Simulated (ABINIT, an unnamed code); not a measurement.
# Barium (Im-3m): electron-phonon coupling, part 3 of 6

Wanted: the coupling constant λ of Barium (Im-3m) at ambient pressure.

ABINIT 10.8.3; DFT PBE, scalar-relativistic, plane waves, PseudoDojo norm-conserving pseudopotentials.

So far. Step 3 (Relaxing the cell and atoms): The volume changes by +0.9 % in this run and stands +0.9 % from the first cell. The relaxed cell has a = 5.028 Å (conventional setting).

The database entry behind the starting cell differs from later determinations by our own check (0.1 to 0.3 % short, probably kX units), so it need not match the best structure at ambient conditions.

### Step 7. Dispersion

anaddb transforms the dynamical matrices to force constants and back along the path; points of the mesh come back as solved, but for the sum rule and, in polar crystals, the LO-TO term at Γ; the rest is interpolation.

anaddb.abi reads:

```
ddb_filepath "all_DDB"
output_file "anaddb.abo"
outdata_prefix "anaddb"
ifcflag 1
ngqpt 4 4 4
nqshft 1
q1shft 0.0 0.0 0.0
asr 1
chneut 0
dipdip 0
dipquad 0
quadquad 0
enunit 0
eivec 0
nph1l 62
qph1l 
    0.0 0.0 0.0 1.0
    0.05 -0.05 0.05 1.0
    0.1 -0.1 0.1 1.0
    0.15 -0.15 0.15 1.0
    0.2 -0.2 0.2 1.0
    0.25 -0.25 0.25 1.0
    0.3 -0.3 0.3 1.0
    0.35 -0.35 0.35 1.0
    0.4 -0.4 0.4 1.0
    0.45 -0.45 0.45 1.0
    0.5 -0.5 0.5 1.0
    0.45 -0.45 0.5 1.0
    0.4 -0.4 0.5 1.0
    0.35 -0.35 0.5 1.0
    0.3 -0.3 0.5 1.0
    0.25 -0.25 0.5 1.0
    0.2 -0.2 0.5 1.0
    0.15 -0.15 0.5 1.0
    0.1 -0.1 0.5 1.0
    0.05 -0.05 0.5 1.0
    0.0 0.0 0.5 1.0
    0.0 0.0 0.45 1.0
    0.0 0.0 0.4 1.0
    0.0 0.0 0.35 1.0
    0.0 0.0 0.3 1.0
    0.0 0.0 0.25 1.0
    0.0 0.0 0.2 1.0
    0.0 0.0 0.15 1.0
    0.0 0.0 0.1 1.0
    0.0 0.0 0.05 1.0
    0.0 0.0 0.0 1.0
    0.025 0.025 0.025 1.0
    0.05 0.05 0.05 1.0
    0.075 0.075 0.075 1.0
    0.1 0.1 0.1 1.0
    0.125 0.125 0.125 1.0
    0.15 0.15 0.15 1.0
    0.175 0.175 0.175 1.0
    0.2 0.2 0.2 1.0
    0.225 0.225 0.225 1.0
    0.25 0.25 0.25 1.0
    0.275 0.175 0.275 1.0
    0.3 0.1 0.3 1.0
    0.325 0.025 0.325 1.0
    0.35 -0.05 0.35 1.0
    0.375 -0.125 0.375 1.0
    0.4 -0.2 0.4 1.0
    0.425 -0.275 0.425 1.0
    0.45 -0.35 0.45 1.0
    0.475 -0.425 0.475 1.0
    0.5 -0.5 0.5 1.0
    0.25 0.25 0.25 1.0
    0.225 0.225 0.275 1.0
    0.2 0.2 0.3 1.0
    0.175 0.175 0.325 1.0
    0.15 0.15 0.35 1.0
    0.125 0.125 0.375 1.0
    0.1 0.1 0.4 1.0
    0.075 0.075 0.425 1.0
    0.05 0.05 0.45 1.0
    0.025 0.025 0.475 1.0
    0.0 0.0 0.5 1.0
```

mrgddb.in reads:

```
all_DDB
merged
8
dfpt_gammao_DDB
dfpt_qo_DS1_DDB
dfpt_qo_DS2_DDB
dfpt_qo_DS3_DDB
dfpt_qo_DS4_DDB
dfpt_qo_DS5_DDB
dfpt_qo_DS6_DDB
dfpt_qo_DS7_DDB
```

Command:

```bash
> mrgddb < mrgddb.in > mrgddb.log
> OMP_NUM_THREADS=1 anaddb anaddb.abi > anaddb.log
```

Numbers of over 12 decimals in the logs are rounded to 6 here.

anaddb.abo, the main output file:

```text
[banners, grids, parts of the stress and lines that vanish by symmetry left out]
-outvars_anaddb: echo values of input variables ----------------------

 Flags :
[...]
Phonon wavevector (reduced coordinates) :  0.00000  0.00000  0.00000
 Phonon energies in Hartree :
[...]
Phonon frequencies in cm-1    :
-  0.000000E+00  0.000000E+00  0.000000E+00
[...]
Phonon wavevector (reduced coordinates) :  0.05000 -0.05000  0.05000
 Phonon energies in Hartree :
[...]
Phonon frequencies in cm-1    :
-  1.076210E+01  1.076210E+01  1.206766E+01
[...]
Phonon wavevector (reduced coordinates) :  0.10000 -0.10000  0.10000
 Phonon energies in Hartree :
[...]
Phonon frequencies in cm-1    :
-  2.152820E+01  2.152820E+01  2.302036E+01
[...]
Phonon wavevector (reduced coordinates) :  0.15000 -0.15000  0.15000
 Phonon energies in Hartree :
[...]
Phonon frequencies in cm-1    :
-  3.203466E+01  3.203466E+01  3.223784E+01
  Phonon wavevector (reduced coordinates) :  0.20000 -0.20000  0.20000
 Phonon energies in Hartree :
[...]
Phonon frequencies in cm-1    :
-  3.988635E+01  4.180219E+01  4.180219E+01
  Phonon wavevector (reduced coordinates) :  0.25000 -0.25000  0.25000
 Phonon energies in Hartree :
[...]
Phonon frequencies in cm-1    :
-  4.678296E+01  5.043693E+01  5.043693E+01
  Phonon wavevector (reduced coordinates) :  0.30000 -0.30000  0.30000
 Phonon energies in Hartree :
[...]
Phonon frequencies in cm-1    :
-  5.375453E+01  5.784057E+01  5.784057E+01
  Phonon wavevector (reduced coordinates) :  0.35000 -0.35000  0.35000
 Phonon energies in Hartree :
[...]
Phonon frequencies in cm-1    :
-  6.089674E+01  6.409020E+01  6.409020E+01
  Phonon wavevector (reduced coordinates) :  0.40000 -0.40000  0.40000
 Phonon energies in Hartree :
[...]
Phonon frequencies in cm-1    :
-  6.739614E+01  6.910316E+01  6.910316E+01
  Phonon wavevector (reduced coordinates) :  0.45000 -0.45000  0.45000
 Phonon energies in Hartree :
[...]
Phonon frequencies in cm-1    :
-  7.200248E+01  7.246971E+01  7.246971E+01
  Phonon wavevector (reduced coordinates) :  0.50000 -0.50000  0.50000
 Phonon energies in Hartree :
[...]
Phonon frequencies in cm-1    :
-  7.367055E+01  7.367055E+01  7.367055E+01
  Phonon wavevector (reduced coordinates) :  0.45000 -0.45000  0.50000
 Phonon energies in Hartree :
[...]
Phonon frequencies in cm-1    :
-  7.225628E+01  7.306672E+01  7.363791E+01
  Phonon wavevector (reduced coordinates) :  0.40000 -0.40000  0.50000
 Phonon energies in Hartree :
[...]
Phonon frequencies in cm-1    :
-  6.817891E+01  7.134342E+01  7.356116E+01
  Phonon wavevector (reduced coordinates) :  0.35000 -0.35000  0.50000
 Phonon energies in Hartree :
[...]
Phonon frequencies in cm-1    :
-  6.191472E+01  6.874020E+01  7.348767E+01
[...]
Phonon wavevector (reduced coordinates) :  0.17500  0.17500  0.32500
 Phonon energies in Hartree :
[...]
Phonon frequencies in cm-1    :
-  4.600382E+01  5.560464E+01  6.400870E+01
  Phonon wavevector (reduced coordinates) :  0.15000  0.15000  0.35000
 Phonon energies in Hartree :
[...]
Phonon frequencies in cm-1    :
-  4.225112E+01  5.525018E+01  6.631763E+01
  Phonon wavevector (reduced coordinates) :  0.12500  0.12500  0.37500
 Phonon energies in Hartree :
[...]
Phonon frequencies in cm-1    :
-  3.829113E+01  5.469015E+01  6.836659E+01
  Phonon wavevector (reduced coordinates) :  0.10000  0.10000  0.40000
 Phonon energies in Hartree :
[...]
Phonon frequencies in cm-1    :
-  3.423035E+01  5.394909E+01  7.011133E+01
  Phonon wavevector (reduced coordinates) :  0.07500  0.07500  0.42500
 Phonon energies in Hartree :
[...]
Phonon frequencies in cm-1    :
-  3.028609E+01  5.311899E+01  7.151126E+01
  Phonon wavevector (reduced coordinates) :  0.05000  0.05000  0.45000
 Phonon energies in Hartree :
[...]
Phonon frequencies in cm-1    :
-  2.682555E+01  5.234620E+01  7.253383E+01
  Phonon wavevector (reduced coordinates) :  0.02500  0.02500  0.47500
 Phonon energies in Hartree :
[...]
Phonon frequencies in cm-1    :
-  2.437099E+01  5.179460E+01  7.315617E+01
  Phonon wavevector (reduced coordinates) :  0.00000  0.00000  0.50000
 Phonon energies in Hartree :
[...]
Phonon frequencies in cm-1    :
-  2.346906E+01  5.159418E+01  7.336504E+01
-
```

Numbers from this step:

```yaml
lowest_frequency_on_the_path: 0 cm⁻¹
```

Anaddb. The phonon branches at the labelled points (cm⁻¹):

| point | branch 1 | branch 2 | branch 3 |
| --- | --- | --- | --- |
| Γ | 0 | 0 | 0 |
| halfway | 47 | 50 | 50 |
| H | 74 | 74 | 74 |
| halfway | 46 | 62 | 74 |
| N | 24 | 52 | 73 |
| halfway | 17 | 36 | 51 |
| Γ | 0 | 0 | 0 |
| halfway | 33 | 33 | 61 |
| P | 56 | 56 | 56 |
| halfway | 39 | 68 | 68 |
| H | 74 | 74 | 74 |
| jump to P | 56 | 56 | 56 |
| halfway | 38 | 55 | 68 |
| N | 24 | 52 | 73 |

The phonon branches as a text plot (rows in cm⁻¹):

```
     72 |          ************                        ****    **
     69 |         *   **       *                      *       *
     66 |         *     *       *           ***     **  *    *
     63 |        *     * *                     *   *        *
     60 |        *        *                *     **        *
     57 |       *                               *      *   ***
     54 |       *       *  *              *    *           *  **
     51 |     **            ***  *               *              *
     48 |     **               *              *
     45 |                *      *            *    *   *     *
     41 |    *                    *      *                   *
     38 |    *            *                 *      * *
     35 |                        *                  *         *
     32 |   *                      *       *
     29 |                         *     *
     26 |                  *              *                    *
     23 |  *                ****   **                           *
     20 |                       *        *
     17 |                        *
     14 |                         * *  **
     11 | *                        * *
      8 |                           ** *
      5 |                            *
      2 |*                            *
         Γ           H       N        Γ         P        H|P    N
```

All branches are real along the path.

### Step 8. Density of states

Sums over the zone need many more wavevectors than were solved, so the interpolation is sampled on a dense mesh.

anaddb.abi reads:

```
ddb_filepath "all_DDB"
output_file "anaddb.abo"
outdata_prefix "anaddb"
ifcflag 1
ngqpt 4 4 4
nqshft 1
q1shft 0.0 0.0 0.0
asr 1
chneut 0
dipdip 0
dipquad 0
quadquad 0
prtdos 2
ng2qpt 13 13 13
dosdeltae 4.5563e-06
ntemper 11
temperinc 100.0
tempermin 0.0
```

Command:

```bash
> OMP_NUM_THREADS=1 anaddb anaddb.abi > anaddb.log
```

anaddb.abo, the main output file:

```text
[banners, grids, parts of the stress and lines that vanish by symmetry left out]
-outvars_anaddb: echo values of input variables ----------------------

 Flags :
     ifcflag         1
 Miscellaneous information :
         asr         1
      chneut         0
 Interatomic Force Constants Inputs :
      dipdip         0
     dipquad         0
    quadquad         0
      ifcana         0
      ifcout         0
 Description of grid 1 :
        brav         1
       ngqpt         4         4         4
      nqshft         1
      q1shft
                     0.00000000E+00  0.00000000E+00  0.00000000E+00
 Phonon DOS information :
   dosdeltae  4.55630000E-06
    dossmear  4.55633525E-06
 Description of grid 2 (Fourier interp. or BZ sampling):
      ng2qpt        13        13        13
      ngrids         4
      q2shft         0.00000000E+00  0.00000000E+00  0.00000000E+00

================================================================================

 read the DDB information and perform some checks

  ==== Info on the Cryst% object ====
 Real(R)+Recip(G) space primitive vectors, cartesian coordinates (Bohr,Bohr^-1):
 R(1)= -4.7508091  4.7508091  4.7508091  G(1)=  0.0000000  0.1052452  0.1052452
 R(2)=  4.7508091 -4.7508091  4.7508091  G(2)=  0.1052452  0.0000000  0.1052452
 R(3)=  4.7508091  4.7508091 -4.7508091  G(3)=  0.1052452  0.1052452  0.0000000
 Unit cell volume ucvol=  4.2890660E+02 bohr^3
 Angles (23,13,12)=  1.09471221E+02  1.09471221E+02  1.09471221E+02 degrees
 Time-reversal symmetry is present
 Reduced atomic positions [iatom, xred, symbol]:
    1)    0.0000000  0.0000000  0.0000000  Ba

 DDB file with 8 blocks has been read.

================================================================================

 Calculation of the interatomic forces

       Homogeneous q point set in the B.Z.
 Grid q points  :       64
  1)   0.00000000E+00  0.00000000E+00  0.00000000E+00
  2)   2.50000000E-01  0.00000000E+00  0.00000000E+00
  3)   5.00000000E-01  0.00000000E+00  0.00000000E+00
  4)  -2.50000000E-01  0.00000000E+00  0.00000000E+00
  5)   0.00000000E+00  2.50000000E-01  0.00000000E+00
  6)   2.50000000E-01  2.50000000E-01  0.00000000E+00
  7)   5.00000000E-01  2.50000000E-01  0.00000000E+00
  8)  -2.50000000E-01  2.50000000E-01  0.00000000E+00
  9)   0.00000000E+00  5.00000000E-01  0.00000000E+00
 10)   2.50000000E-01  5.00000000E-01  0.00000000E+00
 11)   5.00000000E-01  5.00000000E-01  0.00000000E+00
 12)  -2.50000000E-01  5.00000000E-01  0.00000000E+00
 13)   0.00000000E+00 -2.50000000E-01  0.00000000E+00
 14)   2.50000000E-01 -2.50000000E-01  0.00000000E+00
[...]
58)   2.50000000E-01  5.00000000E-01 -2.50000000E-01
 59)   5.00000000E-01  5.00000000E-01 -2.50000000E-01
 60)  -2.50000000E-01  5.00000000E-01 -2.50000000E-01
 61)   0.00000000E+00 -2.50000000E-01 -2.50000000E-01
 62)   2.50000000E-01 -2.50000000E-01 -2.50000000E-01
 63)   5.00000000E-01 -2.50000000E-01 -2.50000000E-01
 64)  -2.50000000E-01 -2.50000000E-01 -2.50000000E-01

 The interatomic forces have been obtained

================================================================================

 Calculation of phonon density of states

 Average speed of sound partial sums:     0.6980527447E-03 (at units)
-                                   =           1.5271 [km/s]

 Debye frequency from partial sums:     0.3607870873E-03 (Ha)
-                                 =     0.2373864997E+01 (THz)
-Debye temperature from partial sums:     0.1139275514E+03 (K)

 Average speed of sound:     0.5541861875E-03 (at units)
-                      =           1.2124 [km/s]

 Debye frequency from DOS:     0.2864299610E-03 (Ha)
-                        =     0.1884618609E+01 (THz)
-Debye temperature from DOS:     0.9044742803E+02 (K)

-
```

This step gave:

| Property | Result |
| --- | --- |
| share of modes beyond 3i cm⁻¹ on the dense interpolated mesh | 0 |
| zero-point energy per atom | 9.16 meV |
| heat capacity at 300 K | 24.82 J/(mol atoms K) |
| vibrational entropy at 300 K | 62.61 J/(mol atoms K) |

The phonon density of states has structure finer than the step of the table below, so its rows give means over 5 cm⁻¹, whole bins alone (the curve runs from -30 to 104 cm⁻¹). Peaks (cm⁻¹: height): 36.0: 0.0591, 54.0: 0.0732, 71.0: 0.111.

Tetrahedra. The phonon density of states by wavenumber; means over each step:

| wavenumber (cm⁻¹) | phonon density of states (1/cm⁻¹/cell) |
| --- | --- |
| -5 | 0 |
| 0 | 3.0e-5 |
| 5 | 6.2e-4 |
| 10 | 0.00232 |
| 15 | 0.00730 |
| 20 | 0.0163 |
| 25 | 0.0369 |
| 30 | 0.0495 |
| 35 | 0.0562 |
| 40 | 0.0438 |
| 45 | 0.0415 |
| 50 | 0.0551 |
| 55 | 0.0663 |
| 60 | 0.0499 |
| 65 | 0.0651 |
| 70 | 0.0954 |
| 75 | 0.00425 |
| 80 | 0 |

Harmonic thermodynamic functions per atom, summed over the density of states scaled to three modes an atom; melting is ignored. Thermodynamic functions:

| T (K) | F_vib (meV/atom) | S (J/mol-atom/K) | C_V (J/mol-atom/K) |
| --- | --- | --- | --- |
| 0 | 9.16 | 0 | 0 |
| 50 | 4.84 | 20.01 | 20.92 |
| 100 | -9.98 | 35.71 | 23.83 |
| 200 | -56.68 | 52.58 | 24.66 |
| 300 | -116.7 | 62.61 | 24.82 |
| 400 | -185.5 | 69.76 | 24.87 |
| 500 | -260.8 | 75.31 | 24.9 |
| 600 | -341.2 | 79.85 | 24.91 |
| 700 | -426 | 83.69 | 24.92 |
| 800 | -514.5 | 87.02 | 24.93 |
| 900 | -606.3 | 89.95 | 24.93 |
| 1000 | -700.9 | 92.58 | 24.93 |

At 300 K the heat capacity has reached 99 % of the Dulong-Petit value.

### Step 9. Levels on a dense mesh

The coupling is a sum over pairs of states at the Fermi level and needs a much denser mesh than the density does.

nscf.abi reads:

```
# bands on a dense mesh
iscf -2
getden_filepath "gso_DEN"
tolwfr 1.0d-16
nbdbuf 2
prtwf 1

# basis, mesh and filling
ecut 21.5
ngkpt 16 16 16
nshiftk 1
shiftk 0.0 0.0 0.0
istwfk *1
occopt 7
tsmear 0.01
nband 11
nstep 100
diemac 1000000.0
prtebands 0
prtgsr 0

# cell and atoms
acell 8.228642739 8.228642739 8.228642739
rprim 
    -0.5773502692 0.5773502692 0.5773502692
    0.5773502692 -0.5773502692 0.5773502692
    0.5773502692 0.5773502692 -0.5773502692
ntypat 1
znucl 56
natom 1
typat 1
xred 
    0.0 0.0 0.0
pp_dirpath "./pseudo"
pseudos "Ba.upf"
```

Command:

```bash
> OMP_NUM_THREADS=1 mpirun -n 4 abinit nscf.abi > nscf.log
```

nscf.abo, the main output file:

```text
[banners, grids, parts of the stress and lines that vanish by symmetry left out]
- input  file    -> nscf.abi
- output file    -> nscf.abo
- root for input  files -> nscfi
[...]
Symmetries : space group Im -3 m (#229); Bravais cI (body-center cubic)
[...]
mpw =        2093          nfft =       46656          nkpt =         145
[...]
== DATASET  1 ==================================================================
[...]
cutoff_energies: {ecut:  21.5, pawecutdg:  -1.0, }
[...]
-outvars: echo values of variables after computation
            acell      8.2286427390E+00  8.2286427390E+00  8.2286427390E+00 Bohr
================================================================================
```

[end of part 3 of 6]

[Host names and launcher messages were left out of these logs when they were recorded.]

[Logs are printed without paths, hosts, clocks, repeated set-up lines and the standing remarks that a program may print on its own settings, such as how far it seeks lower states.]

[Hosts, paths, dates, database ids (printed as entryN), source tags and the programs' standing remarks are cut or masked in the printed files.]
